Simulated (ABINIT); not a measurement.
# Quasiparticle gap of MgH2O2 (C2) in ABINIT, part 2 of 3

How does a plane-wave GW calculation on MgH2O2 (C2) run from the first input to the gap?

ABINIT 10.8.3; LDA and many-body steps on it, plane waves. Known limits of the many-body steps: not at the basis limit; coarse k mesh.

So far. Step 2 (Ground state): The gap is direct, at Γ.

**3. Bands along the symmetry lines**

Level of this step: DFT, LDA, plane waves, norm-conserving pseudopotentials (ABINIT).

The cheap functional maps the bands first; the places of the edges decide which points the dearer methods must see.

File run.abi:

```
acell 3*1.0 Angstrom
rprim 
  2.757685000000 -1.585117000000 0.000000000000
  2.757685000000 1.585117000000 0.000000000000
  -0.421957000000 0.000000000000 4.872083000000
ntypat 3
znucl 12 1 8
natom 5
typat 1 2 2 3 3
xred 
  0.969525000000 0.030475000000 -0.000000000000
  0.192992000000 0.412424000000 0.592471000000
  0.587576000000 0.807008000000 0.407529000000
  0.283862000000 0.341340000000 0.784642000000
  0.658660000000 0.716138000000 0.215358000000
pp_dirpath "pseudos"
pseudos "Mg.upf, H.upf, O.upf"
ecut 38
iscf -2
irdden 1
kptopt 0
nkpt 76
kpt 
  0.00000000 0.00000000 0.00000000
  -0.04165228 0.04165228 0.00000000
  -0.08330457 0.08330457 0.00000000
  -0.12495685 0.12495685 0.00000000
  -0.16660914 0.16660914 0.00000000
  -0.20826143 0.20826143 0.00000000
  -0.24991371 0.24991371 0.00000000
  -0.29156599 0.29156599 0.00000000
  -0.33321828 0.33321828 0.00000000
  -0.66678172 -0.33321828 0.00000000
  -0.64593400 -0.35406599 0.00000000
  -0.62508629 -0.37491371 0.00000000
  -0.60423857 -0.39576143 0.00000000
  -0.58339086 -0.41660914 0.00000000
  -0.56254315 -0.43745685 0.00000000
  -0.54169543 -0.45830457 0.00000000
  -0.52084771 -0.47915229 0.00000000
  -0.50000000 -0.50000000 0.00000000
  -0.43750000 -0.43750000 0.00000000
  -0.37500000 -0.37500000 0.00000000
  -0.31250000 -0.31250000 0.00000000
  -0.25000000 -0.25000000 0.00000000
  -0.18750000 -0.18750000 0.00000000
  -0.12500000 -0.12500000 0.00000000
  -0.06250000 -0.06250000 0.00000000
  0.00000000 0.00000000 0.00000000
  -0.06250000 -0.06250000 0.06250000
  -0.12500000 -0.12500000 0.12500000
  -0.18750000 -0.18750000 0.18750000
  -0.25000000 -0.25000000 0.25000000
  -0.31250000 -0.31250000 0.31250000
  -0.37500000 -0.37500000 0.37500000
  -0.43750000 -0.43750000 0.43750000
  -0.50000000 -0.50000000 0.50000000
  -0.52185999 -0.47814001 0.50000000
  -0.54371997 -0.45628003 0.50000000
  -0.56557996 -0.43442004 0.50000000
  -0.58743995 -0.41256006 0.50000000
  -0.60929993 -0.39070007 0.50000000
  -0.63115992 -0.36884008 0.50000000
  -0.65301990 -0.34698010 0.50000000
  -0.67487989 -0.32512011 0.50000000
  -0.32512011 0.32512011 0.50000000
  -0.28448010 0.28448010 0.50000000
  -0.24384008 0.24384008 0.50000000
  -0.20320007 0.20320007 0.50000000
  -0.16256006 0.16256006 0.50000000
  -0.12192004 0.12192004 0.50000000
  -0.08128003 0.08128003 0.50000000
  -0.04064001 0.04064001 0.50000000
  0.00000000 0.00000000 0.50000000
  0.00000000 0.00000000 0.43750000
  0.00000000 0.00000000 0.37500000
  0.00000000 0.00000000 0.31250000
  0.00000000 0.00000000 0.25000000
  0.00000000 0.00000000 0.18750000
  0.00000000 0.00000000 0.12500000
  0.00000000 0.00000000 0.06250000
  0.00000000 0.00000000 0.00000000
  -0.50000000 0.00000000 0.50000000
  -0.43750000 0.00000000 0.43750000
  -0.37500000 0.00000000 0.37500000
  -0.31250000 0.00000000 0.31250000
  -0.25000000 0.00000000 0.25000000
  -0.18750000 0.00000000 0.18750000
  -0.12500000 0.00000000 0.12500000
  -0.06250000 0.00000000 0.06250000
  0.00000000 0.00000000 0.00000000
  -0.06250000 0.00000000 0.00000000
  -0.12500000 0.00000000 0.00000000
  -0.18750000 0.00000000 0.00000000
  -0.25000000 0.00000000 0.00000000
  -0.31250000 0.00000000 0.00000000
  -0.37500000 0.00000000 0.00000000
  -0.43750000 0.00000000 0.00000000
  -0.50000000 0.00000000 0.00000000
istwfk *1
nband 19
nbdbuf 2
tolwfr 1e-08
nstep 40
prtwf 0
prtvol 0
indata_prefix "in"
outdata_prefix "out"
tmpdata_prefix "tmp"
```

On the command line:

```
> OMP_NUM_THREADS=1 mpirun -n 8 abinit run.abi > log
```

Numbers of over 12 decimals in the logs are rounded to 6 here.

The log of the run:

```text
.Version 10.8.3 of ABINIT. v10.8.2 released Aug 2026.

 Symmetries : space group C2 (#  5); Bravais mC (1-face-center monocl.)
[... echo of the input left out ...]
== DATASET  1 ==================================================================
-   mpi_nproc: 8, omp_nthreads: 1 (-1 if OMP is not activated)

--- !DatasetInfo
iteration_state: {dtset: 1, }
dimensions: {natom: 5, nkpt: 76, mband: 19, nsppol: 1, nspinor: 1, nspden: 1, mpw: 3247, }
cutoff_energies: {ecut:  38.0, pawecutdg:  -1.0, }
electrons: {nelect:   2.40000000E+01, charge:   0.00000000E+00, occopt:   1.00000000E+00, tsmear:   1.00000000E-02, }

 Real(R)+Recip(G) space primitive vectors, cartesian coordinates (Bohr,Bohr^-1):
 R(1)=  5.2112694 -2.9954370  0.0000000  G(1)=  0.0959459 -0.1669206  0.0083096
 R(2)=  5.2112694  2.9954370  0.0000000  G(2)=  0.0959459  0.1669206  0.0083096
 R(3)= -0.7973832  0.0000000  9.2069025  G(3)=  0.0000000  0.0000000  0.1086142
 Unit cell volume ucvol=  2.8744003E+02 bohr^3
 Angles (23,13,12)=  9.42901162E+01  9.42901162E+01  5.97805679E+01 degrees

 getcut: wavevector=  0.0000  0.0000  0.0000  ngfft=  36  36  54
         ecut(hartree)=     38.000   => boxcut(ratio)=   2.10617

--- Pseudopotential description ------------------------------------------------
- Mg Generated using ONCVPSP code by D. R. Hamann
- 12.00000  10.00000  180309                  znucl, zion, pspdat
12 -1012 1 -1 1510                            pspcod,pspxc,lmax,lloc,mmax
     nproj     2     2     0
  pspatm : epsatm=    9.23542517
         --- l  ekb(1:nproj) -->
             0    2.239033   -0.828749
             1   -6.545315   -2.523783
 pspatm: atomic psp has been read  and splines computed

- H Generated using ONCVPSP code by D. R. Hamann
-  1.00000   1.00000  180309                  znucl, zion, pspdat
12 -1012 1 -1 1180                            pspcod,pspxc,lmax,lloc,mmax
     nproj     2     1     0
  pspatm : epsatm=    0.35439867
         --- l  ekb(1:nproj) -->
             0   -1.665338   -0.519510
             1   -0.275071
 pspatm: atomic psp has been read  and splines computed

- O Generated using ONCVPSP code by D. R. Hamann
-  8.00000   6.00000  201201                  znucl, zion, pspdat
12 -1012 2 -1 926                             pspcod,pspxc,lmax,lloc,mmax
     nproj     2     2     1
  pspatm : epsatm=    6.27558587
         --- l  ekb(1:nproj) -->
[...]
2   -1.033686
 pspatm: atomic psp has been read  and splines computed

--------------------------------------------------------------------------------

================================================================================
 prteigrs : about to open file out_EIG
 Non-SCF case, kpt    1 (  0.00000  0.00000  0.00000), residuals and eigenvalues=
  9.56E-10  6.37E-09  2.28E-09  9.89E-10  1.37E-09  3.41E-09  5.25E-09  7.23E-09
[...]
6.0633E-01
[...]
Non-SCF case, kpt   75 ( -0.43750  0.00000  0.00000), residuals and eigenvalues=
[...]
5.9815E-01
 Non-SCF case, kpt   76 ( -0.50000  0.00000  0.00000), residuals and eigenvalues=
[...]
-1.7902E-01 -1.5587E-01 -9.4530E-02 -6.5706E-02 -3.0796E-02  9.8219E-05
  3.1023E-01  3.4131E-01  3.8782E-01  4.6474E-01  4.8148E-01  5.4352E-01
  5.9647E-01

--- !ResultsGS
iteration_state: {dtset: 1, }
comment   : Summary of ground state results
lattice_vectors:
- [  5.2112694,  -2.9954370,   0.0000000, ]
- [  5.2112694,   2.9954370,   0.0000000, ]
- [ -0.7973832,   0.0000000,   9.2069025, ]
lattice_lengths: [   6.01082,    6.01082,    9.24137, ]
lattice_angles: [ 94.290,  94.290,  59.781, ] # degrees, (23, 13, 12)
lattice_volume:   2.8744003E+02
convergence: {deltae:  0.000E+00, res2:  0.000E+00, residm:  9.942E-09, diffor:  0.000E+00, }
etotal    :  -9.36087301E+01
entropy   :   0.00000000E+00
fermie    :   1.02615148E-02
cartesian_stress_tensor: null
pressure_GPa: null
xred      :
- [  9.6953E-01,   3.0475E-02,   0.0000E+00, Mg]
- [  1.9299E-01,   4.1242E-01,   5.9247E-01,  H]
- [  5.8758E-01,   8.0701E-01,   4.0753E-01,  H]
- [  2.8386E-01,   3.4134E-01,   7.8464E-01,  O]
- [  6.5866E-01,   7.1614E-01,   2.1536E-01,  O]
cartesian_forces: null
force_length_stats: {min: null, max: null, mean: null, }

 Integrated electronic density in atomic spheres:
 ------------------------------------------------
 Atom  Sphere_radius  Integrated_density
[...]
================================================================================

 ----iterations are completed or convergence reached----

 Mean square residual over all n,k,spin=   42.191E-10; max=  99.422E-10
 reduced coordinates (array xred) for    5 atoms
[...]
cartesian coordinates (angstrom) at end:
    1      2.757685    -1.488504     0.000000
    2      1.419549     0.347825     2.886568
    3      3.673864     0.347825     1.985515
    4      1.393025     0.091109     3.822841
    5      3.700388     0.091109     1.049242
 length scales=  1.889726125908  1.889726125908  1.889726125908 bohr
              =  1.000000000000  1.000000000000  1.000000000000 angstroms
 prteigrs : about to open file out_EIG
 Eigenvalues (hartree) for nkpt=  76  k points:
 kpt#   1, nband= 19, wtk=  1.00000, kpt=  0.0000  0.0000  0.0000 (reduced coord)
[...]
kpt#   2, nband= 19, wtk=  1.00000, kpt= -0.0417  0.0417  0.0000 (reduced coord)
[...]
kpt#   3, nband= 19, wtk=  1.00000, kpt= -0.0833  0.0833  0.0000 (reduced coord)
[...]
kpt#  75, nband= 19, wtk=  1.00000, kpt= -0.4375  0.0000  0.0000 (reduced coord)
[...]
0.48576    0.54085    0.59815
 kpt#  76, nband= 19, wtk=  1.00000, kpt= -0.5000  0.0000  0.0000 (reduced coord)
  -2.60252   -1.40630   -1.40596   -1.40514   -0.60975   -0.60373   -0.17902   -0.15587
  -0.09453   -0.06571   -0.03080    0.00010    0.31023    0.34131    0.38782    0.46474
   0.48148    0.54352    0.59647

== END DATASET(S) ==============================================================
================================================================================

 -outvars: echo values of variables after computation  --------
            nband          19
             nkpt          76
          spgroup           5
 [... the other variables as echoed above ...]

 Calculation completed.
```

The job ended after 12 s (8 MPI ranks of Arm Neoverse V1, shared host; peak memory 0.54 GiB; 92 s of CPU time).

Numbers from this step:

```
gap                        : 3.968 eV
k of the valence top       : 0, 0, 0
k of the conduction bottom : 0, 0, 0
least direct gap           : 3.968 eV
```

The gap is 3.968 eV, as in the run before at this level.

Electronic bands along the path, in eV, zero at the top of the highest filled band:

| point | band 9 | band 10 | band 11 | band 12 | band 13 | band 14 | band 15 | band 16 |
| --- | --- | --- | --- | --- | --- | --- | --- | --- |
| Γ | -0.54 | -0.51 | -0.04 | 0.00 | 3.97 | 8.43 | 11.63 | 14.63 |
| halfway | -1.91 | -1.63 | -0.88 | -0.30 | 6.31 | 10.27 | 11.45 | 12.18 |
| C | -2.63 | -1.84 | -1.76 | -1.00 | 9.10 | 9.16 | 9.92 | 12.45 |
| jump to C2 | -2.63 | -1.84 | -1.76 | -1.00 | 9.10 | 9.16 | 9.92 | 12.45 |
| halfway | -2.88 | -1.70 | -1.43 | -0.65 | 8.09 | 9.09 | 10.28 | 12.23 |
| Y2 | -2.99 | -1.78 | -1.06 | -0.25 | 7.54 | 8.94 | 10.00 | 12.33 |
| halfway | -1.91 | -1.16 | -0.79 | -0.12 | 5.75 | 9.80 | 11.55 | 11.94 |
| Γ | -0.54 | -0.51 | -0.04 | 0.00 | 3.97 | 8.43 | 11.63 | 14.63 |
| halfway | -1.62 | -1.29 | -0.71 | -0.21 | 6.09 | 9.96 | 10.97 | 12.18 |
| M2 | -2.36 | -1.96 | -0.90 | -0.49 | 8.20 | 8.65 | 11.48 | 12.27 |
| halfway | -2.37 | -1.87 | -1.13 | -0.78 | 8.55 | 8.98 | 11.25 | 12.25 |
| D | -2.28 | -1.62 | -1.24 | -1.15 | 8.98 | 9.08 | 10.15 | 12.19 |
| jump to D2 | -2.28 | -1.62 | -1.24 | -1.15 | 8.98 | 9.08 | 10.15 | 12.19 |
| halfway | -1.34 | -1.28 | -0.76 | -0.45 | 6.68 | 9.71 | 11.17 | 11.98 |
| A | -0.52 | -0.52 | -0.19 | -0.01 | 5.57 | 7.91 | 11.08 | 13.15 |
| halfway | -0.56 | -0.51 | -0.08 | -0.02 | 4.68 | 8.34 | 11.20 | 13.86 |
| Γ | -0.54 | -0.51 | -0.04 | 0.00 | 3.97 | 8.43 | 11.63 | 14.63 |
| jump to L2 | -1.98 | -1.67 | -0.94 | -0.45 | 7.81 | 8.25 | 11.43 | 11.95 |
| halfway | -1.62 | -1.08 | -0.75 | -0.22 | 5.97 | 9.99 | 11.09 | 12.70 |
| Γ | -0.54 | -0.51 | -0.04 | 0.00 | 3.97 | 8.43 | 11.63 | 14.63 |
| halfway | -1.77 | -1.30 | -0.84 | -0.14 | 5.87 | 9.98 | 11.56 | 12.12 |
| V2 | -2.85 | -2.07 | -1.12 | -0.28 | 8.16 | 9.01 | 10.27 | 12.37 |

The electronic bands as a text plot (rows in eV, shown from -8.0 to 10.0 only; labels by their first letter):

```
    9.6 |  +   ++    ++ +     ++++    + +++         +  +    +   +
    8.8 |++    ++++++    ++ ++    ++++++   ++      +    ++ +
    8.1 |     +   ++       +      +++   +    ++++++       +     +
    7.3 |    +      ++           +       +         +           +
    6.6 |   +         ++        +         ++        ++        +
    5.9 |  +            +      +            +++       +      +
    5.1 | +                   +                +       +    +
    4.4 |+               ++ ++                  ++      ++ +
    3.6 |                  +                      +       +
    2.9 |
    2.1 |
    1.4 |
    0.6 |
   -0.1 |*****     ****************       ***********************
   -0.9 |********** *********************************************
   -1.6 |  **************      ************        *****    ****
   -2.4 |    *****    **         ********                     ***
   -3.1 |**       ****   *****                   **     *****   *
   -3.9 |  ***     ******     ***               *     **     ***
   -4.6 |     *****              ***************    **          *
   -5.4 |    **  ******         ***************    ***         **
   -6.1 | ***          ***   ***               **     ***  ****
   -6.9 |*                ***                    **      **
   -7.6 |
         Γ     C|C  Y      Γ       M  D|D     A  Γ|L      Γ     V
```

**4. Empty states on the mesh, 4×4×2 mesh, 69 bands**

The sums over transitions need many empty states on a uniform mesh; this step solves for them.

File run.abi:

```
acell 3*1.0 Angstrom
rprim 
  2.757685000000 -1.585117000000 0.000000000000
  2.757685000000 1.585117000000 0.000000000000
  -0.421957000000 0.000000000000 4.872083000000
ntypat 3
znucl 12 1 8
natom 5
typat 1 2 2 3 3
xred 
  0.969525000000 0.030475000000 -0.000000000000
  0.192992000000 0.412424000000 0.592471000000
  0.587576000000 0.807008000000 0.407529000000
  0.283862000000 0.341340000000 0.784642000000
  0.658660000000 0.716138000000 0.215358000000
pp_dirpath "pseudos"
pseudos "Mg.upf, H.upf, O.upf"
ecut 38
ngkpt 4 4 2
nshiftk 1
shiftk 0 0 0
kptopt 1
chksymbreak 0
iscf -2
irdden 1
istwfk *1
nband 69
nbdbuf 6
tolwfr 1e-09
nstep 60
prtvol 0
indata_prefix "in"
outdata_prefix "out"
tmpdata_prefix "tmp"
```

The log of the run:

```text
.Version 10.8.3 of ABINIT. v10.8.2 released Aug 2026.

 Symmetries : space group C2 (#  5); Bravais mC (1-face-center monocl.)
[... echo of the input left out ...]
== DATASET  1 ==================================================================
-   mpi_nproc: 8, omp_nthreads: 1 (-1 if OMP is not activated)

--- !DatasetInfo
iteration_state: {dtset: 1, }
dimensions: {natom: 5, nkpt: 14, mband: 69, nsppol: 1, nspinor: 1, nspden: 1, mpw: 3246, }
cutoff_energies: {ecut:  38.0, pawecutdg:  -1.0, }
electrons: {nelect:   2.40000000E+01, charge:   0.00000000E+00, occopt:   1.00000000E+00, tsmear:   1.00000000E-02, }

 Real(R)+Recip(G) space primitive vectors, cartesian coordinates (Bohr,Bohr^-1):
 R(1)=  5.2112694 -2.9954370  0.0000000  G(1)=  0.0959459 -0.1669206  0.0083096
 R(2)=  5.2112694  2.9954370  0.0000000  G(2)=  0.0959459  0.1669206  0.0083096
 R(3)= -0.7973832  0.0000000  9.2069025  G(3)=  0.0000000  0.0000000  0.1086142
 Unit cell volume ucvol=  2.8744003E+02 bohr^3
 Angles (23,13,12)=  9.42901162E+01  9.42901162E+01  5.97805679E+01 degrees

 getcut: wavevector=  0.0000  0.0000  0.0000  ngfft=  36  36  54
         ecut(hartree)=     38.000   => boxcut(ratio)=   2.10617

--- Pseudopotential description ------------------------------------------------
- Mg Generated using ONCVPSP code by D. R. Hamann
- 12.00000  10.00000  180309                  znucl, zion, pspdat
12 -1012 1 -1 1510                            pspcod,pspxc,lmax,lloc,mmax
     nproj     2     2     0
  pspatm : epsatm=    9.23542517
         --- l  ekb(1:nproj) -->
             0    2.239033   -0.828749
             1   -6.545315   -2.523783
 pspatm: atomic psp has been read  and splines computed

- H Generated using ONCVPSP code by D. R. Hamann
-  1.00000   1.00000  180309                  znucl, zion, pspdat
12 -1012 1 -1 1180                            pspcod,pspxc,lmax,lloc,mmax
     nproj     2     1     0
  pspatm : epsatm=    0.35439867
         --- l  ekb(1:nproj) -->
             0   -1.665338   -0.519510
             1   -0.275071
 pspatm: atomic psp has been read  and splines computed

- O Generated using ONCVPSP code by D. R. Hamann
-  8.00000   6.00000  201201                  znucl, zion, pspdat
12 -1012 2 -1 926                             pspcod,pspxc,lmax,lloc,mmax
     nproj     2     2     1
  pspatm : epsatm=    6.27558587
         --- l  ekb(1:nproj) -->
[...]
2   -1.033686
 pspatm: atomic psp has been read  and splines computed

--------------------------------------------------------------------------------

================================================================================
 prteigrs : about to open file out_EIG
 Non-SCF case, kpt    1 (  0.00000  0.00000  0.00000), residuals and eigenvalues=
  6.15E-10  3.85E-10  2.20E-10  3.20E-10  1.78E-10  1.73E-10  1.90E-10  3.68E-10
  2.83E-10  1.96E-10  8.38E-11  1.86E-10  6.83E-11  5.55E-11  8.49E-11  6.56E-11
  1.02E-10  6.67E-11  8.85E-10  4.86E-10  4.36E-11  8.72E-11  1.09E-10  7.34E-11
[...]
6.63E-09  4.35E-08  1.76E-07  1.11E-05  9.88E-05
 -2.6026E+00 -1.4062E+00 -1.4050E+00 -1.4048E+00 -6.4061E-01 -5.9938E-01
 -2.3301E-01 -1.0892E-01 -9.4489E-03 -8.4307E-03  8.9706E-03  1.0261E-02
  1.5607E-01  3.2023E-01  4.3774E-01  5.4793E-01  5.9119E-01  6.1093E-01
[...]
2.1071E+00  2.1500E+00  2.1722E+00  2.1988E+00  2.2124E+00  2.2532E+00
  2.2653E+00  2.2909E+00  2.2977E+00  2.3282E+00  2.3304E+00  2.3446E+00
[...]
prteigrs : prtvol=0 or 1, do not print more k-points.

--- !ResultsGS
iteration_state: {dtset: 1, }
comment   : Summary of ground state results
lattice_vectors:
- [  5.2112694,  -2.9954370,   0.0000000, ]
- [  5.2112694,   2.9954370,   0.0000000, ]
- [ -0.7973832,   0.0000000,   9.2069025, ]
lattice_lengths: [   6.01082,    6.01082,    9.24137, ]
lattice_angles: [ 94.290,  94.290,  59.781, ] # degrees, (23, 13, 12)
lattice_volume:   2.8744003E+02
convergence: {deltae:  0.000E+00, res2:  0.000E+00, residm:  9.968E-10, diffor:  0.000E+00, }
etotal    :  -9.36087301E+01
entropy   :   0.00000000E+00
fermie    :   1.02615148E-02
cartesian_stress_tensor: null
pressure_GPa: null
xred      :
- [  9.6953E-01,   3.0475E-02,   0.0000E+00, Mg]
- [  1.9299E-01,   4.1242E-01,   5.9247E-01,  H]
- [  5.8758E-01,   8.0701E-01,   4.0753E-01,  H]
- [  2.8386E-01,   3.4134E-01,   7.8464E-01,  O]
- [  6.5866E-01,   7.1614E-01,   2.1536E-01,  O]
cartesian_forces: null
force_length_stats: {min: null, max: null, mean: null, }

 Integrated electronic density in atomic spheres:
 ------------------------------------------------
 Atom  Sphere_radius  Integrated_density
[...]
================================================================================

 ----iterations are completed or convergence reached----

 Mean square residual over all n,k,spin=   32.869E-11; max=  99.684E-11
 reduced coordinates (array xred) for    5 atoms
[...]
0.283862000000      0.341340000000      0.784642000000
       0.658660000000      0.716138000000      0.215358000000

 cartesian coordinates (angstrom) at end:
    1      2.757685    -1.488504     0.000000
    2      1.419549     0.347825     2.886568
    3      3.673864     0.347825     1.985515
    4      1.393025     0.091109     3.822841
    5      3.700388     0.091109     1.049242
 length scales=  1.889726125908  1.889726125908  1.889726125908 bohr
              =  1.000000000000  1.000000000000  1.000000000000 angstroms
 prteigrs : about to open file out_EIG
 Eigenvalues (hartree) for nkpt=  14  k points:
 kpt#   1, nband= 69, wtk=  0.03125, kpt=  0.0000  0.0000  0.0000 (reduced coord)
[...]
1.91012    1.92670    1.93390    1.96159    2.02435    2.06443    2.10707    2.15001
   2.17217    2.19878    2.21235    2.25324    2.26527    2.29089    2.29773    2.32822
   2.33040    2.34459    2.36785    2.42488    2.49433
 prteigrs : prtvol=0 or 1, do not print more k-points.

== END DATASET(S) ==============================================================
================================================================================

 -outvars: echo values of variables after computation  --------
            nband          69
             nkpt          14
          spgroup           5
 [... the other variables as echoed above ...]

 Calculation completed.
```

Wall time 11 s (8 MPI ranks); peak memory 0.53 GiB; 86 s of CPU time.

Numbers from this step:

```
gap                                                           : 3.968 eV
k of the valence top                                          : 0, 0, 0
k of the conduction bottom                                    : 0, 0, 0
least direct gap                                              : 3.968 eV
k points computed                                             : 14
lowest point of the top converged band, above the valence top : 59.8610 eV
```

On this mesh the gap is 3.968 eV.

[end of part 2 of 3]

[Paths, hosts, dates, memory and timing lines, banners, echoed tables and standing remarks are left out of the program output.]

[Logs are printed without paths, hosts, clocks, repeated set-up lines and the standing remarks that a program may print on its own settings, such as how far it seeks lower states.]

[Runs of the session that timed out or met a known fault of the program may be left out.]

[Hosts, paths, dates, database ids (printed as entryN), source tags and the programs' standing remarks are cut or masked in the printed files.]

[G0W0 gaps are taken among the corrected bands and points alone; a level outside them can change the order at an edge.]

[Where the unnamed code stands beside ABINIT at settings called matched, ABINIT's density can come from a denser mesh and the files from another edition; pairs whose starting gaps differed by over 0.03 eV were left out, so agreement reads better than it is.]
